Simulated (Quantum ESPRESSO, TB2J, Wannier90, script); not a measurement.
# MnS: a test of exchange couplings that could not be completed, part 2 of 2

Aim: exchange couplings of MnS from a Wannier model, and a test of them on the energies of other orders.

Quantum ESPRESSO, Wannier90 and TB2J; PBE with U = 4 eV on Mn, plane waves, collinear spins.

So far. Step 2 (Self-consistent run): The run ends ferromagnetic, in the typed pattern.

The database entry behind the starting cell differs from later determinations by our own check (about 0.3 % short against later determinations), so it need not match the best structure at ambient conditions.

### 7. Couplings by TB2J

Started as:

```console
OMP_NUM_THREADS=1 wann2J.py --posfile POSCAR --efermi 7.8795 --kmesh 7 7 5 --elements Mn --prefix_up w_up --prefix_down w_dn --emin -15.3 --nz 60 --rcut 8 --np 1 --output_path TB2J_results > tb2j.out
```

Numbers of over 12 decimals in the logs are rounded to 6 here.

The log of the run:

```text
TB2J version 0.9.22
Copyright (C) 2018-2026  TB2J group.
This software is distributed with the 2-Clause BSD License, without any warranty. For more details, see the LICENSE file delivered with this software.
Reading atomic structure from file ./POSCAR.
Reading Wannier90 hamiltonian: spin up.
Reading Wannier90 hamiltonian: spin down.
Starting to calculate exchange.
Using CPU for calculation.
starting to prepare eigenvalues and eigenvectors for 245 k-points...
Finished preparing eigenvalues and eigenvectors.
starting to prepare eigenvalues and eigenvectors for 245 k-points...
Finished preparing eigenvalues and eigenvectors.
A gap is found at -14.631418, set emin to it.
Green's function Calculation started.
All calculation finished. The results are in TB2J_results directory.
```

The first shells as TB2J gives them (meV; mean, least and largest), not tested:

```
 pair  distance (Å)  pairs    mean   least  largest
Mn-Mn         3.951     12   -7.75   -7.81    -7.69
Mn-Mn         3.976     12   -12.0   -12.1    -11.9
Mn-Mn         5.605     12  0.0510  0.0486   0.0538
Mn-Mn         6.432      4  0.0248  0.0056    0.044
Mn-Mn         6.872     24  0.0987  0.0905    0.106
```

### 8. Order ferro ++

Input file order.in:

```
&control
  calculation = 'scf', prefix = 'w', outdir = './tmp', pseudo_dir = './pseudo'
/
&system
  ibrav = 0, nat = 4, ntyp = 2
  ecutwfc = 82
  occupations = 'smearing', smearing = 'fd', degauss = 0.003675
  nspin = 2
  starting_magnetization(1) = 0.450
/
&electrons
  conv_thr = 1e-07, mixing_beta = 0.25, mixing_mode = 'local-TF', electron_maxstep = 100
/
CELL_PARAMETERS angstrom
 3.97600000 0.00000000 0.00000000
 -1.98800000 3.44331701 0.00000000
 0.00000000 0.00000000 6.43200000
ATOMIC_SPECIES
 Mn 1.0 Mn.upf
 S 1.0 S.upf
ATOMIC_POSITIONS crystal
 Mn 0.33333333 0.66666667 0.00000000
 Mn 0.66666667 0.33333333 0.50000000
 S 0.33333333 0.66666667 0.38500000
 S 0.66666667 0.33333333 0.88500000
K_POINTS automatic
 9 9 5 0 0 0
HUBBARD ortho-atomic
 U Mn-3d 4.0
```

Started as:

```console
OMP_NUM_THREADS=1 mpirun -n 4 pw.x -nk 4 -in order.in > order.out
```

The log of the run:

```text
[excerpt: banner, timings and solver notes left out]
[banner, memory and clock lines left out]
     bravais-lattice index     =            0
     lattice parameter (alat)  =       7.5136  a.u.
     unit-cell volume          =     594.2457 (a.u.)^3
     number of atoms/cell      =            4
     number of atomic types    =            2
     number of electrons       =        42.00
[...]
ewald contribution        =    -252.87415747 Ry
     Hubbard energy            =       0.19519182 Ry
     total magnetization       =     8.00 Bohr mag/cell
     absolute magnetization    =     8.97 Bohr mag/cell
     convergence has been achieved in  18 iterations
     XML data file, charge density, pseudopotentials, collected wavefunctions
                                        0.00s GPU  (    1108 calls)
     Hubbard U routines
     Hubbard U routines
[key lines of the parts left out:]
!    total energy              =    -479.67031299 Ry
the Fermi energy is     8.8491 ev
```

Wall time 1.9 min (4 MPI ranks).

The run ends ferromagnetic, with a largest moment of 3.88 μB and 0.727 eV an atom from the first run.

### 9. Order antiferro +−

Changes to order.in since step 8:

```diff
@@ -4,3 +4,3 @@
 &system
-  ibrav = 0, nat = 4, ntyp = 2
+  ibrav = 0, nat = 4, ntyp = 3
   ecutwfc = 82
@@ -9,2 +9,3 @@
   starting_magnetization(1) = 0.450
+  starting_magnetization(2) = -0.450
 /
@@ -18,7 +19,8 @@
 ATOMIC_SPECIES
- Mn 1.0 Mn.upf
+ Mn1 1.0 Mn.upf
+ Mn2 1.0 Mn.upf
  S 1.0 S.upf
 ATOMIC_POSITIONS crystal
- Mn 0.33333333 0.66666667 0.00000000
- Mn 0.66666667 0.33333333 0.50000000
+ Mn1 0.33333333 0.66666667 0.00000000
+ Mn2 0.66666667 0.33333333 0.50000000
  S 0.33333333 0.66666667 0.38500000
@@ -28,2 +30,3 @@
 HUBBARD ortho-atomic
- U Mn-3d 4.0
+ U Mn1-3d 4.0
+ U Mn2-3d 4.0
```

The log of the run:

```text
[excerpt: banner, timings and solver notes left out]
[banner, memory and clock lines left out]
     bravais-lattice index     =            0
     lattice parameter (alat)  =       7.5136  a.u.
     unit-cell volume          =     594.2457 (a.u.)^3
     number of atoms/cell      =            4
     number of atomic types    =            3
     number of electrons       =        42.00
[...]
ewald contribution        =    -252.87415747 Ry
     Hubbard energy            =       0.08749300 Ry
     total magnetization       =     0.00 Bohr mag/cell
     absolute magnetization    =     9.75 Bohr mag/cell
     convergence has been achieved in  12 iterations
     XML data file, charge density, pseudopotentials, collected wavefunctions
                                        0.00s GPU  (    1465 calls)
     Hubbard U routines
     Hubbard U routines
[key lines of the parts left out:]
!    total energy              =    -479.89212707 Ry
the Fermi energy is     7.9560 ev
```

The job ended after 1.8 min (4 MPI ranks; 7.2 min of CPU time).

The run ends antiferromagnetic, with a largest moment of 4.31 μB and -0.028 eV an atom from the first run.

### 10. Order antiferro q=(0,0,1/2) +−+−

Changes to order.in since step 9:

```diff
@@ -4,3 +4,3 @@
 &system
-  ibrav = 0, nat = 4, ntyp = 3
+  ibrav = 0, nat = 8, ntyp = 3
   ecutwfc = 82
@@ -17,3 +17,3 @@
  -1.98800000 3.44331701 0.00000000
- 0.00000000 0.00000000 6.43200000
+ 0.00000000 0.00000000 12.86400000
 ATOMIC_SPECIES
@@ -24,7 +24,11 @@
  Mn1 0.33333333 0.66666667 0.00000000
- Mn2 0.66666667 0.33333333 0.50000000
- S 0.33333333 0.66666667 0.38500000
- S 0.66666667 0.33333333 0.88500000
+ Mn2 0.33333333 0.66666667 0.50000000
+ Mn1 0.66666667 0.33333333 0.25000000
+ Mn2 0.66666667 0.33333333 0.75000000
+ S 0.33333333 0.66666667 0.19250000
+ S 0.33333333 0.66666667 0.69250000
+ S 0.66666667 0.33333333 0.44250000
+ S 0.66666667 0.33333333 0.94250000
 K_POINTS automatic
- 9 9 5 0 0 0
+ 9 9 3 0 0 0
 HUBBARD ortho-atomic
```

The log of the run:

```text
[excerpt: banner, timings and solver notes left out]
[banner, memory and clock lines left out]
     bravais-lattice index     =            0
     lattice parameter (alat)  =       7.5136  a.u.
     unit-cell volume          =    1188.4913 (a.u.)^3
     number of atoms/cell      =            8
     number of atomic types    =            3
     number of electrons       =        84.00
[...]
ewald contribution        =    -505.74831494 Ry
     Hubbard energy            =       0.16782687 Ry
     total magnetization       =    -0.00 Bohr mag/cell
     absolute magnetization    =    19.68 Bohr mag/cell
     convergence has been achieved in  16 iterations
     XML data file, charge density, pseudopotentials, collected wavefunctions
                                        0.00s GPU  (    1359 calls)
     Hubbard U routines
     Hubbard U routines
[key lines of the parts left out:]
!    total energy              =    -959.77706985 Ry
the Fermi energy is     7.9303 ev
```

The job ended after 7.2 min (4 MPI ranks).

The run ends antiferromagnetic, with a largest moment of 4.33 μB and -0.016 eV an atom from the first run.

### 11. Results

| Item | Value |
| --- | --- |
| test of the couplings | not completed |

**Reading.** The rerun of the first order ended in another state than the one about which the couplings were taken, so the energies have no common zero.

[Logs and program files are shortened in this print: banners, set-up blocks, solver, clock and traceback lines can be left out without a mark of their own.]

[Logs are printed without paths, hosts, clocks, repeated set-up lines and the standing remarks that a program may print on its own settings, such as how far it seeks lower states.]

[Hosts, paths, dates, database ids (printed as entryN), source tags and the programs' standing remarks are cut or masked in the printed files.]

[Where a cell is said to come from a database of computed structures, the database is the Materials Project.]

[Lattice constants of own cells that a recipe calls measured were typed without a cited source.]
